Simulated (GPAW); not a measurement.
Two runs on PbSe (Clausthalite).

```xyz
2
Lattice="0.0000 3.0607 3.0607 3.0606 0.0000 3.0606 3.0606 3.0607 0.0000" Properties=species:S:1:pos:R:3 pbc="T T T"
Pb    0.0000    0.0000    0.0000
Se    3.0606    3.0606    3.0606
```

The cell and positions come from the Crystallography Open Database and are kept as given unless a step says otherwise. Spin-orbit coupling is left out unless a run names it.

The first (GPAW, G0W0 on PBE, PAW, 4×4×4 mesh, 314 bands, screening to 180 eV, Godby-Needs plasmon pole) moved the gap on the mesh from 0.24 eV to 0.37 eV.

What gap does the second give (GPAW, G0W0 on PBE, PAW, 4×4×4 mesh, 314 bands, screening to 180 eV, full frequency, Hilbert transform)?

0.43 eV, that is +0.06 eV from the first. These two treatments agree here; that need not hold for other pole counts or grids.

These stock PAW sets were not made for GW; the filled d or f shell of Se lies in the frozen core, which bears on start and correction.

In the G0W0 run levels were corrected at 2 k points alone, so a gap called «on the mesh» is the least over those, and an edge elsewhere would be missed.

Measured cost of this study's runs, whether or not they are used above (GPAW, PBE, PbSe, 2 atoms, cutoff 450 eV), all on 4 MPI ranks of Arm Neoverse V1, shared host:

| run | k-mesh | bands | screening cutoff | frequencies | wall time |
| --- | --- | --- | --- | --- | --- |
| SCF | 6×6×6 | – | – | – | 5.9 s |
| states at fixed density | 4×4×4 | 686 | – | – | 11 s |
| G0W0 | 4×4×4 | 314 | 180 eV | plasmon pole | 2.7 min |
| G0W0 | 4×4×4 | 314 | 180 eV | full frequency | 7 min |

Each time is that of one step. Some steps read the files of earlier runs, which need not all be listed here.

[Paths, hosts, dates, memory and timing lines, banners, echoed tables and standing remarks are left out of the program output.]

[Logs are printed without paths, hosts, clocks, repeated set-up lines and the standing remarks that a program may print on its own settings, such as how far it seeks lower states.]

[Runs of the session that timed out or met a known fault of the program may be left out.]

[Hosts, paths, dates, database ids (printed as entryN), source tags and the programs' standing remarks are cut or masked in the printed files.]
